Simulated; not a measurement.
# Formation energy and levels of the vacancy V_F in LiF (Fm-3m)

Charge states of V_F in LiF (Fm-3m), set against the band edges. Model: a cell of 54 host atoms with 1 F taken out.

Main program and level: unnamed code; place-levels on HSE06 runs: charge-transition levels and formation energies with image-charge correction and potential alignment at the atomic sites; PAW set soft_1.

### Step 1. Set-up

The cell holds 53 atoms: 27 Li and 26 F. Cell: a = 8.499 Å, b = 8.499 Å, c = 8.499 Å, α = 60.0°, β = 60.0°, γ = 60.0°. It derives from LiF (space group Fm-3m). Nearest the centre at fractional (0.500, 0.500, 0.500): Li28 at 2.00 Å, Li32 at 2.00 Å, Li44 at 2.00 Å, Li34 at 2.00 Å, Li50 at 2.00 Å, Li46 at 2.00 Å, F12 at 2.83 Å, F16 at 2.83 Å.

Structure file:

```xyz
53
Lattice="0.0000 6.0099 6.0099 6.0099 0.0000 6.0099 6.0099 6.0099 0.0000" Properties=species:S:1:pos:R:3 pbc="T T T"
Li    0.0000    0.0000    0.0000
F     2.0033    2.0033    2.0033
Li    2.0033    2.0033    0.0000
F     4.0066    4.0066    2.0033
Li    4.0066    4.0066    0.0000
F     6.0099    6.0099    2.0033
Li    2.0033    0.0000    2.0033
F     4.0066    2.0033    4.0066
Li    4.0066    2.0033    2.0033
F     6.0099    4.0066    4.0066
Li    6.0099    4.0066    2.0033
F     8.0132    6.0099    4.0066
Li    4.0066    0.0000    4.0066
F     6.0099    2.0033    6.0099
Li    6.0099    2.0033    4.0066
F     8.0132    4.0066    6.0099
Li    8.0132    4.0066    4.0066
F    10.0165    6.0099    6.0099
Li    0.0000    2.0033    2.0033
F     2.0033    4.0066    4.0066
Li    2.0033    4.0066    2.0033
F     4.0066    6.0099    4.0066
Li    4.0066    6.0099    2.0033
F     6.0099    8.0132    4.0066
Li    2.0033    2.0033    4.0066
F     4.0066    4.0066    6.0099
Li    4.0066    4.0066    4.0066
Li    6.0099    6.0099    4.0066
F     8.0132    8.0132    6.0099
Li    4.0066    2.0033    6.0099
F     6.0099    4.0066    8.0132
Li    6.0099    4.0066    6.0099
F     8.0132    6.0099    8.0132
Li    8.0132    6.0099    6.0099
F    10.0165    8.0132    8.0132
Li    0.0000    4.0066    4.0066
F     2.0033    6.0099    6.0099
Li    2.0033    6.0099    4.0066
F     4.0066    8.0132    6.0099
Li    4.0066    8.0132    4.0066
F     6.0099   10.0165    6.0099
Li    2.0033    4.0066    6.0099
F     4.0066    6.0099    8.0132
Li    4.0066    6.0099    6.0099
F     6.0099    8.0132    8.0132
Li    6.0099    8.0132    6.0099
F     8.0132   10.0165    8.0132
Li    4.0066    4.0066    8.0132
F     6.0099    6.0099   10.0165
Li    6.0099    6.0099    8.0132
F     8.0132    8.0132   10.0165
Li    8.0132    8.0132    8.0132
F    10.0165   10.0165   10.0165
```

Screening for the image-charge correction: ε∞ = 2.09, ε0 = 9.46, from a response run on this crystal (DFPT, PBEsol) at that run's own cell.

The cell's shortest repeat is 8.5 Å.

### Step 2. What was run first

Levels follow from differences of total energies between charge states, each relaxed by itself.

Each atom starts 0.05 Å or so off its site in a random direction: a symmetric start keeps its symmetry, and would miss off-centre moves and Jahn–Teller distortions. Forces are taken at one point at (¼, ¼, ¼). The cell holds 1 electron more than the neutral one, with a uniform background that keeps it neutral on the whole.

One state's input; the others differ in charge, spin, start and seed, and in occupations where the table says so.

qm1.relax/input.yaml

```yaml
crystal:
  lattice:
    - [0.0, 2.00329385, 2.00329385]
    - [2.00329385, 0.0, 2.00329385]
    - [2.00329385, 2.00329385, 0.0]
  atoms:
    - { symbol: Li, position: [0.0, 0.0, 0.0] }
    - { symbol: F, position: [0.5, 0.5, 0.5] }
  supercell: [3, 3, 3]
  defects: [{ vacancy: 27 }]
total_charge: -1
basis:
  ecutwfc: 420
  xc_grid: 2
hamiltonian:
  xc: pbesol
  pseudopotentials: { kind: paw, paw: { folder: soft_1 }, xc_functional: pbe }
kpoints:
  mp_grid: { grid: [1, 1, 1], shift: [0.25, 0.25, 0.25] }
scf:
  occupations: { method: fixed }
  max_iter: 60
output:
  forces: true
  charged_corrections:
    epsilon: 2.09
    static_epsilon: 9.46
    defect_position: [0.5, 0.5, 0.5]
relax:
  f_tol: 0.02
  max_steps: 60
  random_displacement: { amplitude: 0.05, seed: 1402 }
checkpoint:
  write: "../qm1.relax.run"
  compress: false
  write_wavefunctions: true
  write_every: 100000
```

On the command line:

```console
$ dft run input.yaml --threads 8 --pin off --max-ram 18841MiB --backend cpu --events-out ev --progress --plain --runs-dir out
```

Exact exchange opens the gap and lessens the self-interaction that spreads bound carriers; this run is a single point that starts from the saved hybrid relaxation.

The run of this state that the levels use, under HSE06:

qm1.hybq/input.yaml

```yaml
crystal:
  checkpoint: "../qm1.hrelax.run"
  host: checkpoint
total_charge: -1
basis:
  ecutwfc: 420
  xc_grid: 2
hamiltonian:
  xc: hse06
  pseudopotentials: { kind: paw, paw: { folder: soft_1 } }
kpoints:
  mp_grid: { grid: [1, 1, 1], shift: [0.25, 0.25, 0.25] }
scf:
  occupations: { method: fixed }
  max_iter: 60
output:
  forces: true
  charged_corrections:
    epsilon: 2.09
    static_epsilon: 9.46
    defect_position: [0.5, 0.5, 0.5]
  eigenvalues: true
checkpoint:
  read: "../qm1.hrelax.run"
  write: "../qm1.hybq.run"
  compress: false
  write_wavefunctions: false
  write_every: 100000
```

Relaxations under PBEsol at one point at (¼, ¼, ¼); times on 8 threads of Arm Neoverse V2, shared host:

```
charge  moment (μB)  occupations    outcome  steps  largest displacement against the far atoms (Å)   time
    −1            0        fixed  converged      5                                            0.08  7.6 s
     0            1        fixed  converged      4                                            0.05   12 s
    +1            0        fixed  converged      4                                            0.20  6.6 s
```

Relaxations under HSE06 at the zone centre alone; times on 8 threads of Arm Neoverse V2, shared host:

```
charge  moment (μB)  occupations    outcome  steps  largest displacement against the far atoms (Å)  time
    −1            0        fixed  converged      1                                            0.08  11 s
     0            1        fixed  converged      1                                            0.05  25 s
    +1            0        fixed  converged      2                                            0.20  18 s
```

Single points under HSE06 at one point at (¼, ¼, ¼); times on 8 threads of Arm Neoverse V2, shared host:

```
charge  moment (μB)  occupations    outcome  time
    −1            0        fixed  converged  27 s
     0            1        fixed  converged  66 s
    +1            0        fixed  converged  26 s
```

Distances (Å) from the ideal centre to the nearest atoms after relaxation with HSE06:

```
charge  moment (μB)       1.       2.       3.       4.       5.       6.
    −1            0  Li 1.92  Li 1.92  Li 1.92  Li 1.92  Li 1.93  Li 1.93
     0            1  Li 2.04  Li 2.05  Li 2.05  Li 2.05  Li 2.05  Li 2.05
    +1            0  Li 2.20  Li 2.20  Li 2.20  Li 2.21  Li 2.21  Li 2.21
```

### Step 3. Levels against the band edges, HSE06, the zone centre alone

Exact exchange opens the gap and lessens the self-interaction that spreads bound carriers; this run is a single point that starts from the saved hybrid relaxation.

qm1.hyb/input.yaml, as its differences from qm1.hybq/input.yaml of step 2:

```diff
@@ -11,3 +11,3 @@
 kpoints:
-  mp_grid: { grid: [1, 1, 1], shift: [0.25, 0.25, 0.25] }
+  mp_grid: { grid: [1, 1, 1] }
 scf:
@@ -22,5 +22,7 @@
   eigenvalues: true
+  eigenstates: { localisation: true }
+  populations: true
 checkpoint:
   read: "../qm1.hrelax.run"
-  write: "../qm1.hybq.run"
+  write: "../qm1.hyb.run"
   compress: false
```

The job ended after 9.3 s (8 threads of Arm Neoverse V2, shared host; peak memory 0.96 GiB).

levels.hyb.yaml

```yaml
host:
  run: host.hyb.run
states: [qm1.hyb.run, q0_M1.hyb.run, qp1.hyb.run]
geometry_from:
  qm1.hyb.run: qm1.hrelax.run
  q0_M1.hyb.run: q0_M1.hrelax.run
  qp1.hyb.run: qp1.hrelax.run
chemical_potentials:
  F:
    energy: -805.253989
    dataset: "<sha256 of the dataset>"
```

On the command line:

```console
$ dft place-levels levels.hyb.yaml -- --threads 8 --pin off --max-ram 18841MiB
```

Numbers of over 12 decimals in the logs are rounded to 6 here.

The program printed:

```text
(+1/0) 7.565 eV above the valence edge, 3.993 eV under the conduction edge
(0/-1) 9.076 eV above the valence edge, 2.483 eV under the conduction edge
formation energy of charge +1: -0.486 eV with the Fermi level at the valence edge
formation energy of charge 0: +7.079 eV with the Fermi level at the valence edge
formation energy of charge -1: +16.155 eV with the Fermi level at the valence edge
  edges by hse06, gap 11.559 eV; the host is sampled to repeats of 8.50 Å
[... the lines on each state left out ...]
```

It took 0.15 s on 8 threads.

Under HSE06 the gap is 11.56 eV, (+1/0) 7.57, (0/−1) 9.08 eV.

### Step 4. Levels against the band edges, HSE06, one point at (¼, ¼, ¼)

A charged cell interacts with its images and the background, and its potential has another zero than the host's. place-levels removes the first by a point-charge model, screened by the static dielectric constant since the ions have relaxed around the charge, and the second by comparing potentials at atoms far from the defect.

The host is a run of the defect-free crystal in the same cutoffs, grids and k-points, so that basis and sampling errors cancel in part in the differences. The host is run in a cell of 2 atoms on a matching mesh. Its band edges are searched through the zone by a band path, so the gap is smaller than, or equal to, that on the mesh. Chemical potentials are energies per atom of F (F2 molecule), run with the same functional and cutoff.

levels.hybq.yaml

```yaml
host:
  run: host.hybq.run
states: [qm1.hybq.run, q0_M1.hybq.run, qp1.hybq.run]
geometry_from:
  qm1.hybq.run: qm1.hrelax.run
  q0_M1.hybq.run: q0_M1.hrelax.run
  qp1.hybq.run: qp1.hrelax.run
chemical_potentials:
  F:
    energy: -805.253989
    dataset: "<sha256 of the dataset>"
```

On the command line:

```console
$ dft place-levels levels.hybq.yaml -- --threads 8 --pin off --max-ram 18841MiB
```

The program printed:

```text
[... repeated set-up lines and file paths are left out, and long positions are rounded to six places ...]
(+1/0) 7.624 eV above the valence edge, 3.927 eV under the conduction edge
(0/-1) 9.151 eV above the valence edge, 2.400 eV under the conduction edge
formation energy of charge +1: -0.468 eV with the Fermi level at the valence edge
formation energy of charge 0: +7.156 eV with the Fermi level at the valence edge
formation energy of charge -1: +16.307 eV with the Fermi level at the valence edge
  edges by hse06, gap 11.551 eV; the host is sampled to repeats of 8.50 Å
  the defect's cells are sampled to repeats of 8.50 Å, like sampling
  charge +1: -26629.6076 eV with its correction of +0.119 eV, at epsilon 9.46, aligned at sites: -0.1718 eV, mean over 21 atomic sites at or beyond 4.25 Å from the defect at [0.5000, 0.5000, 0.5000], with -0.000000 for the charge's moments and without [...]
  charge 0: +0.000 eV for its dipole among its images, +0.000 omitted
  charge -1: -26614.0706 eV with its correction of +0.500 eV, at epsilon 9.46, aligned at sites: -0.2095 eV, mean over 21 atomic sites at or beyond 4.25 Å from the defect at [0.5000, 0.5000, 0.5000], with +0.000000 for the charge's moments and without [...]
  of the host: (host) hybrid's levels can ripple along a path where its exchange mesh is coarse, and an extremum then takes the crest, of which none of its warnings tells: converge the edges in the exchange mesh (kpoints.mp_grid)
  of states[2] (qp1.hybq.run): how wide its charge is, is not read beside other atoms or cores, and a band state would take no correction. [...]
  of states[1] (q0_M1.hybq.run): its alignment with the host at atomic sites is doubtful: the cell is too small to show whether the defect's potential has decayed: take a larger one; stability_check_not_made; [...]
  of states[0] (qm1.hybq.run): how wide its charge is, is not read beside other atoms or cores, and a band state would take no correction. [...]
```

Wall time 0.14 s (8 threads).

Under HSE06 the gap is 11.55 eV, (+1/0) 7.62, (0/−1) 9.15 eV; the stage before (HSE06, at other k-points) gave a gap of 11.56 eV and levels within 0.08 eV of these.

Levels between the charges placed, in eV above the valence top:

```
       gap (eV)  (+1/0)  (0/−1)
HSE06     11.55    7.62    9.15
```

Corrections by state:

```
charge  moment (μB)  image terms and alignment (eV)  band filling (eV)  ε used  over the lowest of its charge, as the program ranks them, band filling apart (eV)
    +1          0.0                           0.119                  -    9.46                                                                              0.000
     0          1.0                           0.000                  -       -                                                                              0.000
    −1          0.0                           0.500                  -    9.46                                                                              0.000
```

From the program's caveats on the states, each cut to its opening words:

- charge +1, −1: how wide its charge is, is not read beside other atoms or cores, and a band state would take no correction
- charge +1, 0 (1 μB), −1: its alignment with the host at atomic sites is doubtful: the cell is too small to show whether the defect's potential has decayed: take a larger one
- charge 0 (1 μB): flagged: stability check not made

Chemical potentials of the elements' reference phases, run alike. Formation energies (elemental references), with the Fermi level at the valence top and at the conduction bottom (gap 11.55 eV):

```
charge  at valence top (eV)  at conduction bottom (eV)  correction included (eV)
    +1                -0.47                      11.08                      0.12
     0                 7.16                       7.16                      0.00
    −1                16.31                       4.76                      0.50
```

```tsv
Fermi level (eV)	lowest formation energy (eV)
0.00	-0.47
1.05	0.58
2.10	1.63
3.15	2.68
4.20	3.73
5.25	4.78
6.30	5.84
7.35	6.89
8.40	7.16
9.45	6.85
10.50	5.81
11.55	4.76
```

### Step 5. The ladder

Levels between neighbouring charges, in eV above each run's own valence top:

```
                          gap (eV)  (+1/0)  (0/−1)  CPU time a state at this stage (restarts are quicker than cold starts)
HSE06, zone centre alone     11.56    7.57    9.08                                                                    92 s
        HSE06, (¼, ¼, ¼)     11.55    7.62    9.15                                                                 4.7 min
```

### Step 6. What came out

```json
{
  "gap of the host": "11.55 eV (HSE06)",
  "level (plus 1/0)": "7.62 eV above the valence top",
  "level (0/minus 1)": "9.15 eV above the valence top",
  "lowest of the charges placed, just above the valence top (0.02 eV)": "+1",
  "lowest of the charges placed, just below the conduction bottom (0.02 eV)": "−1",
  "lowest formation energy at mid-gap of the charges run, elemental references": "5.31 eV"
}
```

Of the charges placed (−1, 0 and +1), the lowest changes at 7.62 eV (+1/0) and 9.15 eV (0/−1) above the valence top, in a gap of 11.55 eV. Charges above +1 and below −1 were not placed, so these runs say nothing of levels that involve them. States placed: +1 at 0 μB; 0 at 1 μB; −1 at 0 μB. Other spin states or structures, where not listed, weren't placed. Under HSE06, the change of sampling (the zone centre alone against one point at (¼, ¼, ¼)) moves a level by 0.08 eV, which is the scale of doubt on levels at the coarser sampling. The program doubts the alignment of potentials for at least one state, a sign that the cell is small. Keep in mind: one k-point off the zone centre stands for the whole zone; the images are only 8.5 Å apart; where a gas molecule sets a chemical potential or the host's formation energy, its binding is uncorrected.

[Logs are printed without paths, hosts, clocks, repeated set-up lines and the standing remarks that a program may print on its own settings, such as how far it seeks lower states.]

[Hosts, paths, dates, database ids (printed as entryN), source tags and the programs' standing remarks are cut or masked in the printed files.]

[Where a table of states has a column of steps, it counts the stored structures, which are thinned; the runs took as many ionic steps or more.]

[A defect's name tells the site on which it was built; relaxed atoms can leave that site.]

[For some hosts the program warned that the k-mesh of the response run may be too coarse for force constants and the static dielectric constant; such warnings are not shown here.]
